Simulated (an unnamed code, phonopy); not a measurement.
## MgO (Periclase): free energy at 0 K against volume, fitted and tested on a withheld row

The database entry behind the starting cell differs from later determinations by our own check (about 0.1 % long), so it need not match the best structure at ambient conditions.

System: MgO (Periclase), 1 Mg and 1 O in the cell, space group Fm-3m. From the study “How MgO (Periclase, Fm-3m) expands on warming”.

Method: DFT LDA, scalar-relativistic, plane waves, PAW (unnamed code).

The table, with one value held back:

```tsv
volume (Å³/atom)	free energy at 0 K (meV/atom)
8.9985	4.00
9.1341	?
9.3358	6.36
9.5092	12.17
9.6858	20.90
```

Fit the rows given and predict the free energy at 0 K at volume = 9.1341 Å³/atom.

**Law.** Energy against volume follows the Birch–Murnaghan form, which is a polynomial in the Eulerian strain: second order (which fixes B′ at 4), a parabola in t = (V/9.3358)^(−2/3) − 1. In symbols, E = c0 + c1 t + c2 t², with free energy at 0 K in meV/atom.

**Fit.** Least squares on 4 rows gives c0 = 6.3626, c1 = -350.567 and c2 = 10284.5.

```tsv
volume (Å³/atom)	t	computed	fit	computed − fit
8.9985	0.024836	4.00	4.000	0.000
9.3358	0	6.36	6.363	-0.003
9.5092	-0.012194	12.17	12.167	0.003
9.6858	-0.024238	20.90	20.901	-0.001
```

The slope vanishes at t = 0.01704, so the minimum lies at V = 9.3358 × (1 + t)^(−3/2) = 9.102 Å³/atom. There B = V d²E/dV² = (4/9)(1 + t)² (d²E/dt²) / V = 166 GPa.

**Prediction.** At volume = 9.1341 Å³/atom, t = 0.014668, so the law predicts 3.433 meV/atom. The computed value is 3.42 meV/atom, 0.013 below the prediction. The row lies between fitted rows, so this is an interpolation.

Wall times in the study that this comes from, which may hold more runs than are used here (unnamed code, LDA, MgO, 2 atoms), all on 4 threads of Intel Xeon Platinum 8488C (Sapphire Rapids), shared host:

| run | k-mesh | cutoff | q-mesh | wall time |
| --- | --- | --- | --- | --- |
| SCF | 8×8×8 | 420 eV | – | 1.3 s |
| cell relaxation | 10×10×10 | 420 eV | – | 2.7 s |
| cell relaxation | 12×12×12 | 420 eV | – | 1 s |
| DFPT phonons and thermal expansion | 12×12×12 | 487.2 eV | 2×2×2 | 68 s |

[Logs are printed without paths, hosts, clocks, repeated set-up lines and the standing remarks that a program may print on its own settings, such as how far it seeks lower states.]

[Hosts, paths, dates, database ids (printed as entryN), source tags and the programs' standing remarks are cut or masked in the printed files.]

[A step with changed settings may run another functional than the one named; its input shows which.]
